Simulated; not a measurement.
**The hydrogen interstitial H_i (antibonding, by C) in SiC (F-43m) at charge −1**

Aim: the structure, spin and electronic states of H_i (antibonding, by C) in SiC (F-43m) with charge −1. The model is a cell of 54 host atoms with 1 H put in.

Method: plane-wave PAW DFT, r2SCAN; relaxation and single points of a defect supercell at fixed charge in a uniform background.

### 1. Set-up

The cell holds 55 atoms: 27 Si, 27 C and 1 H. Its edges and angles: a = 9.242 Å, b = 9.242 Å, c = 9.242 Å, α = 60.0°, β = 60.0°, γ = 60.0°. It derives from SiC (space group F-43m). Nearest the centre at fractional (0.465, 0.465, 0.271): H55 at 0.00 Å, C28 at 1.10 Å, Si33 at 1.84 Å, Si45 at 1.84 Å, Si27 at 1.84 Å, C44 at 2.27 Å, C32 at 2.27 Å, C26 at 2.27 Å. The cell carries charge −1.

Structure file:

```xyz
55
Lattice="0.0000 6.5349 6.5349 6.5349 0.0000 6.5349 6.5349 6.5349 0.0000" Properties=species:S:1:pos:R:3 pbc="T T T"
Si    0.0000    0.0000    0.0000
C     1.0891    1.0891    1.0891
Si    2.1783    2.1783    0.0000
C     3.2674    3.2674    1.0891
Si    4.3566    4.3566    0.0000
C     5.4457    5.4457    1.0891
Si    2.1783    0.0000    2.1783
C     3.2674    1.0891    3.2674
Si    4.3566    2.1783    2.1783
C     5.4457    3.2674    3.2674
Si    6.5349    4.3566    2.1783
C     7.6240    5.4457    3.2674
Si    4.3566    0.0000    4.3566
C     5.4457    1.0891    5.4457
Si    6.5349    2.1783    4.3566
C     7.6240    3.2674    5.4457
Si    8.7132    4.3566    4.3566
C     9.8023    5.4457    5.4457
Si    0.0000    2.1783    2.1783
C     1.0891    3.2674    3.2674
Si    2.1783    4.3566    2.1783
C     3.2674    5.4457    3.2674
Si    4.3566    6.5349    2.1783
C     5.4457    7.6240    3.2674
Si    2.1783    2.1783    4.3566
C     3.2674    3.2674    5.4457
Si    4.3566    4.3566    4.3566
C     5.4457    5.4457    5.4457
Si    6.5349    6.5349    4.3566
C     7.6240    7.6240    5.4457
Si    4.3566    2.1783    6.5349
C     5.4457    3.2674    7.6240
Si    6.5349    4.3566    6.5349
C     7.6240    5.4457    7.6240
Si    8.7132    6.5349    6.5349
C     9.8023    7.6240    7.6240
Si    0.0000    4.3566    4.3566
C     1.0891    5.4457    5.4457
Si    2.1783    6.5349    4.3566
C     3.2674    7.6240    5.4457
Si    4.3566    8.7132    4.3566
C     5.4457    9.8023    5.4457
Si    2.1783    4.3566    6.5349
C     3.2674    5.4457    7.6240
Si    4.3566    6.5349    6.5349
C     5.4457    7.6240    7.6240
Si    6.5349    8.7132    6.5349
C     7.6240    9.8023    7.6240
Si    4.3566    4.3566    8.7132
C     5.4457    5.4457    9.8023
Si    6.5349    6.5349    8.7132
C     7.6240    7.6240    9.8023
Si    8.7132    8.7132    8.7132
C     9.8023    9.8023    9.8023
H     4.8107    4.8107    6.0808
```

The host's dielectric constants go in as inputs: 7.06 for the electrons alone, 10.43 with the ions, computed on the host (DFPT, PBEsol, on the r2SCAN cell), and a cell off the functional's own equilibrium shifts the ionic part.

The cell's shortest repeat is 9.2 Å.

### 2. Relaxation, r2SCAN

Each atom starts 0.05 Å or so off its site in a random direction: a symmetric start keeps its symmetry, and would miss off-centre moves and Jahn–Teller distortions. Forces are taken on a 2×2×2 shifted mesh. The cell holds 1 electron more than the neutral one, with a uniform background that keeps it neutral on the whole.

The input, qm1.relax/input.yaml:

```yaml
crystal:
  lattice:
    - [0.0, 2.17829624, 2.17829624]
    - [2.17829624, 0.0, 2.17829624]
    - [2.17829624, 2.17829624, 0.0]
  atoms:
    - { symbol: Si, position: [0.0, 0.0, 0.0] }
    - { symbol: C, position: [0.25, 0.25, 0.25] }
  supercell: [3, 3, 3]
  defects:
    - { interstitial: { symbol: H, position: [0.465256, 0.465256, 0.2709] } }
total_charge: -1
basis:
  ecutwfc: 500
  xc_grid: 2
hamiltonian:
  xc: r2scan
  pseudopotentials: { kind: paw, paw: { folder: soft_1 } }
kpoints:
  mp_grid: { grid: [2, 2, 2], shift: [0.5, 0.5, 0.5] }
scf:
  occupations: { method: fixed }
  max_iter: 60
output:
  forces: true
  charged_corrections: { epsilon: 7.06, static_epsilon: 10.43 }
relax:
  f_tol: 0.02
  max_steps: 80
  random_displacement: { amplitude: 0.05, seed: 9820 }
checkpoint:
  write: "../qm1.relax.run"
  compress: false
  write_wavefunctions: true
  write_every: 100000
```

Command:

```bash
$ dft run input.yaml --threads 4 --pin off --max-ram 7536MiB --backend cpu --events-out ev --progress --plain --runs-dir out
```

Numbers of over 12 decimals in the logs are rounded to 6 here.

Output:

```text
[... repeated set-up lines and file paths are left out, and long positions are rounded to six places ...]
Engine: dft, aarch64-unknown-linux-gnu
Pseudopotentials: kind: paw
Pseudopotential: Si, paw, valence charge 4, recommended cutoff 500 eV (meta_gga), soft_1/Si.paw
Pseudopotential: C, paw, valence charge 4, recommended cutoff 500 eV (meta_gga), soft_1/C.paw
Pseudopotential: H, paw, valence charge 1, recommended cutoff 500 eV (meta_gga), soft_1/H.paw
Functional definition: r2SCAN
  parameter k0 = 0.174
  parameter k1 = 0.065
  parameter a1 = 4.9479
  exchange = r2scan_x(k0 = k0, k1 = k1, a1 = a1)
  correlation = r2scan_c
Crystal: 55 atoms, lattice volume = 558.142 Å³
Basis set: ecut = 500 eV, 14163 PW (Γ), exchange–correlation on 144×144×144 points (8 copies of the dense FFT grid, shifted against one another)
Bands: 164, of which v1, the nominal top of the filled ones, is band 109 counted from 1 (108 counted from 0)
Symmetry: 1 space group operations
k-points: 4 of 8 (time reversal used)
Non-local potential: Si, projectors of the file, l = 0: 2, l = 1: 2, l = 2: 1
Non-local potential: C, projectors of the file, l = 0: 2, l = 1: 2, l = 2: 1
Non-local potential: H, projectors of the file, l = 0: 2, l = 1: 1
PAW form: soft (Blöchl's): semilocal exchange-correlation on the pseudo side does not see the compensation charge
PAW frozen core: Si, regenerated for the run's functional (the file was generated under x = pbe(κ = 0.804, μ = 0.219515), c = pbe(β = 0.066725))
PAW frozen core: C, regenerated for the run's functional (the file was generated under x = pbe(κ = 0.804, μ = 0.219515), c = pbe(β = 0.066725))
PAW one-centre angular grid: Si, 302 points (default); XC on 160 Gauss nodes
PAW one-centre angular grid: C, 302 points (default); XC on 219 of its mesh's 2255 points in the sphere
PAW one-centre angular grid: H, 302 points (default); XC on 160 Gauss nodes
Initial density: superposition of atomic densities (chi_scale 0.1, normalization cell, long waves kept (reshape's long-wave potential 0.01 eV rms))
Initial wavefunctions: pseudopotential atomic-orbital guess
Functional: x = r2scan, c = r2scan; τ floored in thin density (d = 2e-4 eV/Å³)
SCF iter   1: F=—  HF=-24092.551531 eV  |F-HF|=—  |Δ(HF+E_count)|=         —  Δρ=1.30e-1  dr2=1.16e2  dr2_τ=1.37e1  ethr=3.10e-3  ⟨swp⟩=5.0  Hψ=2305  notcnv=0  defer=200
preconditioner: auto → Resta (q_TF=auto, 2.333 Å⁻¹)  ε∞=3.9  [insulator: Δε(μ)=0.032 eV  Ē_g=13.646 eV  n_scr=112 (ndim 8)  ℏωp=23.2 eV  f_vac=0.000  ε∞_Penn≈3.9]
SCF iter   2: F=—  HF=-24064.013788 eV  |F-HF|=—  |Δ(HF+E_count)|=    2.85e1  Δρ=4.85e-2  dr2=1.22e1  dr2_τ=1.29e0  ethr=3.10e-3  ⟨swp⟩=4.0  Hψ=1493  notcnv=0  defer=204
SCF iter   3: F=—  HF=-24064.520053 eV  |F-HF|=—  |Δ(HF+E_count)|=   5.06e-1  Δρ=1.83e-2  dr2=1.19e0  dr2_τ=4.08e-2  ethr=3.10e-3  ⟨swp⟩=2.0  Hψ=1026  notcnv=0  defer=210
SCF iter   4: F=—  HF=-24064.768734 eV  |F-HF|=—  |Δ(HF+E_count)|=   2.49e-1  Δρ=1.54e-3  dr2=8.44e-3  dr2_τ=1.23e-3  ethr=5.46e-4  ⟨swp⟩=3.0  Hψ=907  notcnv=0  defer=212
SCF iter   5: F=—  HF=-24064.770637 eV  |F-HF|=—  |Δ(HF+E_count)|=   1.90e-3  Δρ=3.79e-4  dr2=8.09e-4  dr2_τ=8.28e-5  ethr=3.87e-6  ⟨swp⟩=2.0  Hψ=992  notcnv=0  defer=212
SCF iter   6: F=—  HF=-24064.770817 eV  |F-HF|=—  |Δ(HF+E_count)|=   1.80e-4  Δρ=1.08e-4  dr2=7.26e-5  dr2_τ=8.95e-6  ethr=3.71e-7  ⟨swp⟩=2.0  Hψ=899  notcnv=0  defer=212
SCF iter   7: F=-24064.770820 eV  HF=-24064.770820 eV  |F-HF|=4.08e-7  |Δ(HF+E_count)|=   2.82e-6  Δρ=2.75e-5  dr2=3.51e-6  dr2_τ=2.51e-7  ethr=4.59e-9  ⟨swp⟩=5.0  Hψ=2275  notcnv=0
SCF 1 converged in 7 iterations: F = -24064.770820 eV  dr2 = 3.51e-6
  greatest PAW one-centre occupation: 0.675 electrons in one spin orbital (limit 2), on the C atom at site 27 (counted from 0), in its partial waves of l = 0
relax step   1: F+E_penalty+E_count = -24064.77082040 eV  Δ(F+E_penalty+E_count) = +0.000e0 eV  max|allowed force component| = 3.496e0 eV/Å  Δτ_max = 0.0000 Å  (7 SCF iters, dr2 threshold 1.00e-5 eV, accepted)
[... the SCF cycles and remarks between the steps are left out from here to the last step ...]
relax step   2: F+E_penalty+E_count = -24066.47636191 eV  Δ(F+E_penalty+E_count) = -1.706e0 eV  max|allowed force component| = 1.624e0 eV/Å  Δτ_max = 0.0876 Å  (6 SCF iters, dr2 threshold 1.00e-4 eV, accepted)
relax step   3: F+E_penalty+E_count = -24066.80044281 eV  Δ(F+E_penalty+E_count) = -3.241e-1 eV  max|allowed force component| = 2.288e0 eV/Å  Δτ_max = 0.1335 Å  (5 SCF iters, dr2 threshold 1.00e-4 eV, accepted)
relax step   4: F+E_penalty+E_count = -24067.02090596 eV  Δ(F+E_penalty+E_count) = -2.205e-1 eV  max|allowed force component| = 2.522e-1 eV/Å  Δτ_max = 0.1088 Å  (5 SCF iters, dr2 threshold 1.00e-4 eV, accepted)
relax step   5: F+E_penalty+E_count = -24067.02977376 eV  Δ(F+E_penalty+E_count) = -8.868e-3 eV  max|allowed force component| = 2.885e-1 eV/Å  Δτ_max = 0.0498 Å  (4 SCF iters, dr2 threshold 3.97e-6 eV, accepted)
relax step   6: F+E_penalty+E_count = -24067.04489398 eV  Δ(F+E_penalty+E_count) = -1.512e-2 eV  max|allowed force component| = 3.391e-1 eV/Å  Δτ_max = 0.1976 Å  (5 SCF iters, dr2 threshold 5.20e-6 eV, accepted)
relax step   7: F+E_penalty+E_count = -24067.06121023 eV  Δ(F+E_penalty+E_count) = -1.632e-2 eV  max|allowed force component| = 2.525e-1 eV/Å  Δτ_max = 0.0173 Å  (3 SCF iters, dr2 threshold 1.00e-4 eV, accepted)
relax step   8: F+E_penalty+E_count = -24067.10023711 eV  Δ(F+E_penalty+E_count) = -3.903e-2 eV  max|allowed force component| = 3.001e-1 eV/Å  Δτ_max = 0.1960 Å  (4 SCF iters, dr2 threshold 3.53e-5 eV, accepted)
relax step   9: F+E_penalty+E_count = -24067.12896124 eV  Δ(F+E_penalty+E_count) = -2.872e-2 eV  max|allowed force component| = 3.367e-1 eV/Å  Δτ_max = 0.1953 Å  (4 SCF iters, dr2 threshold 4.99e-5 eV, accepted)
relax step  10: F+E_penalty+E_count = -24067.15648212 eV  Δ(F+E_penalty+E_count) = -2.752e-2 eV  max|allowed force component| = 1.172e-1 eV/Å  Δτ_max = 0.1141 Å  (4 SCF iters, dr2 threshold 1.00e-4 eV, accepted)
relax step  11: F+E_penalty+E_count = -24067.16632302 eV  Δ(F+E_penalty+E_count) = -9.841e-3 eV  max|allowed force component| = 1.133e-1 eV/Å  Δτ_max = 0.1029 Å  (6 SCF iters, dr2 threshold 1.66e-6 eV, accepted)
relax step  12: F+E_penalty+E_count = -24067.17780532 eV  Δ(F+E_penalty+E_count) = -1.148e-2 eV  max|allowed force component| = 2.976e-1 eV/Å  Δτ_max = 0.1483 Å  (6 SCF iters, dr2 threshold 1.56e-6 eV, accepted)
relax step  13: F+E_penalty+E_count = -24067.26678205 eV  Δ(F+E_penalty+E_count) = -8.898e-2 eV  max|allowed force component| = 1.082e0 eV/Å  Δτ_max = 0.1950 Å  (5 SCF iters, dr2 threshold 8.29e-5 eV, accepted)
relax step  14: F+E_penalty+E_count = -24067.62488894 eV  Δ(F+E_penalty+E_count) = -3.581e-1 eV  max|allowed force component| = 2.035e0 eV/Å  Δτ_max = 0.1903 Å  (5 SCF iters, dr2 threshold 1.00e-4 eV, accepted)
relax step  15: F+E_penalty+E_count = -24068.12684371 eV  Δ(F+E_penalty+E_count) = -5.020e-1 eV  max|allowed force component| = 1.898e0 eV/Å  Δτ_max = 0.2000 Å  (5 SCF iters, dr2 threshold 1.00e-4 eV, accepted)
relax step  16: F+E_penalty+E_count = -24068.66321356 eV  Δ(F+E_penalty+E_count) = -5.364e-1 eV  max|allowed force component| = 1.309e0 eV/Å  Δτ_max = 0.1952 Å  (5 SCF iters, dr2 threshold 1.00e-4 eV, accepted)
relax step  17: F+E_penalty+E_count = -24068.93648815 eV  Δ(F+E_penalty+E_count) = -2.733e-1 eV  max|allowed force component| = 3.464e-1 eV/Å  Δτ_max = 0.1979 Å  (5 SCF iters, dr2 threshold 1.00e-4 eV, accepted)
relax step  18: F+E_penalty+E_count = -24068.97243611 eV  Δ(F+E_penalty+E_count) = -3.595e-2 eV  max|allowed force component| = 1.425e-2 eV/Å  Δτ_max = 0.0346 Å  (5 SCF iters, dr2 threshold 8.41e-6 eV, accepted)
iter 1 solved again at ethr=3.35e-10 eV; its pass at ethr=3.10e-3 eV (dr2=7.31e-7 eV) is discarded
SCF iter   1: F=—  HF=-24068.972436 eV  |F-HF|=—  |Δ(HF+E_count)|=         —  Δρ=1.10e-5  dr2=7.28e-7  dr2_τ=1.17e-7  ethr=3.35e-10  ⟨swp⟩=1.0  Hψ=1544  notcnv=0  defer=207
SCF iter   2: F=—  HF=-24068.972436 eV  |F-HF|=—  |Δ(HF+E_count)|=   1.18e-8  Δρ=5.04e-6  dr2=1.20e-7  dr2_τ=7.75e-9  ethr=3.34e-10  ⟨swp⟩=2.0  Hψ=815  notcnv=0  defer=207
SCF iter   3: F=-24068.972436 eV  HF=-24068.972436 eV  |F-HF|=1.68e-8  |Δ(HF+E_count)|=   8.16e-8  Δρ=2.03e-6  dr2=1.67e-8  dr2_τ=8.02e-10  ethr=4.59e-11  ⟨swp⟩=4.0  Hψ=1888  notcnv=0
SCF 19 converged in 3 iterations: F = -24068.972436 eV  dr2 = 1.67e-8
relax step  19: F+E_penalty+E_count = -24068.97243640 eV  Δ(F+E_penalty+E_count) = -2.881e-7 eV  max|allowed force component| = 1.427e-2 eV/Å  Δτ_max = 0.0000 Å  (3 SCF iters, accepted)
NSCF: frozen V_eff on 4 k-points
the band table was solved once a step of the walk had ended and its energy, with any forces and stress, was formed, with the checks that follow a solve (3825 applications of the Hamiltonian). They found nothing against the state; [...]
iter 1 solved again at ethr=7.68e-12 eV; its pass at ethr=3.10e-3 eV (dr2=1.67e-8 eV) is discarded
SCF iter   1: F=—  HF=-24068.972436 eV  |F-HF|=—  |Δ(HF+E_count)|=         —  Δρ=2.03e-6  dr2=1.67e-8  dr2_τ=8.01e-10  ethr=7.68e-12  ⟨swp⟩=1.0  Hψ=1828  notcnv=0
SCF iter   2: F=-24068.972436 eV  HF=-24068.972436 eV  |F-HF|=7.00e-9  |Δ(HF+E_count)|=   1.17e-8  Δρ=1.32e-6  dr2=6.97e-9  dr2_τ=1.32e-10  ethr=7.67e-12  ⟨swp⟩=3.0  Hψ=1436  notcnv=0
SCF 20 converged in 2 iterations: F = -24068.972436 eV  dr2 = 6.97e-9
NSCF: frozen V_eff on 4 k-points
the band table was solved once a step of the walk had ended and its energy, with any forces and stress, was formed, with the checks that follow a solve (2444 applications of the Hamiltonian). They found nothing against the state; [...]
SCF converged after 2 iterations
Free energy (F): -24068.972436 eV
Harris-Foulkes:  -24068.972436 eV  (|F-HF|=7.00e-9)
Internal energy: -24068.972436 eV  (E = F + TS)
E sigma→0 (E₀):  -24068.972436 eV
Fermi energy:    9.721583 eV
--- Per-component energies (eV) ---
  E_band       = 704.910883
  E_kinetic    = 3650.924399
  E_local      = -2560.037195  (includes V_loc(G=0)·N_el)
  E_nonlocal   = 1191.067390
  E_hartree    = 870.921784
  E_xc         = -2761.582561
  E_vxc        = -3213.345041  (∫ρ·V_xc dr)
  E_paw        = -16739.597383  (= ΣΔE_a)
  E_vpaw       = -255.272101  (= ΣTr[D̂ρ^β])
  E_aug_tail   = 0.000282  (compensation charges beyond the density's cutoff)
  E_vtau       = 149.729625  (kinetic-family band-sum trace: ∫τ·v_τ [+ j·A + Jᵃ·Aᵃ] dr)
  E_ewald      = -7717.936564
  E_core_change = -2.732589  (= ΣΔE_core)
  E_smearing   = -0.000000  (= −TS)
  E_closure    = 0.000000  (closes the sum)
  E_deformation_potential = -18.133696  (in the stress; not in F)
  Σ components = -24068.972436   (vs F -24068.972436, Δ=0.00e0)
--- Forces (eV/Å), atoms counted from 1 ---
  atom   1  Si    -0.00736805    -0.00501491     0.00209299
  atom   2  C      0.00412281     0.00235233    -0.00193498
  [... 23 atoms left out ...]
  atom  26  C      0.00310564     0.00385344     0.00826045
  atom  27  Si    -0.00107453     0.00047622    -0.00872946
  atom  28  C      0.01422331     0.01001534     0.00294168
  [... 2 atoms left out ...]
  atom  31  Si     0.00637208    -0.00495435     0.00116123
  atom  32  C      0.01157308    -0.00268014     0.01123739
  atom  33  Si    -0.00880427     0.00846008     0.00807736
  [... 10 atoms left out ...]
  atom  44  C      0.00233446     0.00965112     0.00947344
  atom  45  Si     0.00683015    -0.00639122     0.00538097
  [... 3 atoms left out ...]
  atom  49  Si     0.00675506     0.00600728    -0.00070843
  [... 5 atoms left out ...]
  atom  55  H     -0.00765887    -0.00302921    -0.00280642
  max |Σ_I F_I| component: 1.39e-2 eV/Å
--- Charged-cell corrections in eV (Makov–Payne, q = -1.000 e, ε = 10.430) ---
  F (periodic)     = -24068.972436  (uncorrected; the corrections below are reported, never added to it)
  E_corr1          = +0.242156  (monopole, q²α_M/2εL)
  F Makov-Payne    = -24068.730280  (F + E_corr1; no measured alignment; for a localised charge, not one spread in a band: unchecked)
  no potential alignment in this run, which stands beside a crystal: run the host's input off dft write-host-input, and read the two finished runs by dft place-levels (neither reads a slab, a wire or a sheet, whose cell leaves a vacuum)
--- Band table (eV) ---
  k-point 0: bands = ["-6.7189", "-5.6261", "-4.9779", "-4.9009", [... 156 left out ...] "18.3221", "18.3223", "18.3478", "18.3651"]
  k-point 1: bands = ["-6.3490", "-5.9817", "-5.6092", "-5.2773", [... 156 left out ...] "18.0069", "18.0272", "18.2155", "18.2861"]
  [... further k-points left out ...]
--- Relaxed structure (19 steps of the walk, 19 accepted, 0 SCFs on fresh bases) ---
  F+E_penalty+E_count = -24068.97243640 eV   max|allowed force component| = 1.427e-2 eV/Å
  atoms:
    - { symbol: Si, position: [-0.001386, -0.003238, 0.001121] }
    - { symbol: C, position: [0.082246, 0.080372, 0.083960] }
    [... 23 atoms left out ...]
    - { symbol: C, position: [0.415500, 0.413633, 0.083969] }
    - { symbol: Si, position: [0.331606, 0.329730, 0.334779] }
    - { symbol: C, position: [0.411688, 0.409783, 0.421010] }
    [... 2 atoms left out ...]
    - { symbol: Si, position: [0.331603, 0.664458, -2.2823788382586585e-6] }
    - { symbol: C, position: [0.411677, 0.750665, 0.080128] }
    - { symbol: Si, position: [0.341042, 0.660599, 0.330926] }
    [... 10 atoms left out ...]
    - { symbol: C, position: [0.752571, 0.409796, 0.080097] }
    - { symbol: Si, position: [0.662477, 0.339232, 0.330887] }
    [... 3 atoms left out ...]
    - { symbol: Si, position: [0.662444, 0.660560, 0.009535] }
    [... 5 atoms left out ...]
    - { symbol: H, position: [0.582067, 0.580268, 0.250642] }
```

It took 4.7 min on 4 threads of Arm Neoverse V2, shared host; peak memory 2.7 GiB.

The steps of the relaxation:

| step | energy less that of the first step (eV) | largest force component (eV/Å) |
| --- | --- | --- |
| 1 | 0.0000 | 3.4956 |
| 2 | -1.7055 | 1.6236 |
| 3 | -2.0296 | 2.2885 |
| 4 | -2.2501 | 0.2522 |
| 5 | -2.2590 | 0.2885 |
| 6 | -2.2741 | 0.3391 |
| 7 | -2.2904 | 0.2525 |
| 8 | -2.3294 | 0.3001 |
| 9 | -2.3581 | 0.3367 |
| 10 | -2.3857 | 0.1172 |
| 11 | -2.3955 | 0.1133 |
| 12 | -2.4070 | 0.2976 |
| 13 | -2.4960 | 1.0821 |
| 14 | -2.8541 | 2.0350 |
| 15 | -3.3560 | 1.8976 |
| 16 | -3.8924 | 1.3086 |
| 17 | -4.1657 | 0.3464 |
| 18 | -4.2016 | 0.0143 |
| 19 | -4.2016 | 0.0143 |

The atoms that moved most (Å, from the sites as typed, ahead of the random displacement, the mean shift of all atoms taken out):

| atom | dx | dy | dz | length |
| --- | --- | --- | --- | --- |
| H55 | 0.624 | 0.624 | 1.515 | 1.753 |
| Si51 | -0.051 | -0.051 | -0.068 | 0.099 |
| C28 | -0.012 | -0.011 | -0.078 | 0.079 |
| Si49 | 0.027 | 0.028 | -0.068 | 0.078 |
| C44 | -0.061 | -0.012 | -0.028 | 0.068 |
| C32 | -0.012 | -0.061 | -0.028 | 0.068 |
| Si45 | 0.028 | -0.051 | 0.011 | 0.059 |
| Si33 | -0.050 | 0.027 | 0.011 | 0.058 |

The largest force component ends at 0.0143 eV/Å, within the tolerance of 0.02 eV/Å. The energy fell by 4.20 eV, counted from the randomly displaced start.

Neighbours of H55 at the end:

| atom | distance (Å) |
| --- | --- |
| Si51 | 1.817 |
| Si33 | 1.819 |
| Si45 | 1.819 |
| Si49 | 1.819 |
| C34 | 2.227 |
| C28 | 2.228 |
| C50 | 2.228 |
| C32 | 2.228 |
| C46 | 2.228 |
| C44 | 2.229 |

[end of part 1 of 2]

[Logs are printed without paths, hosts, clocks, repeated set-up lines and the standing remarks that a program may print on its own settings, such as how far it seeks lower states.]

[Hosts, paths, dates, database ids (printed as entryN), source tags and the programs' standing remarks are cut or masked in the printed files.]

[A defect's name tells the site on which it was built; relaxed atoms can leave that site.]

[For some hosts the program warned that the k-mesh of the response run may be too coarse for force constants and the static dielectric constant; such warnings are not shown here.]
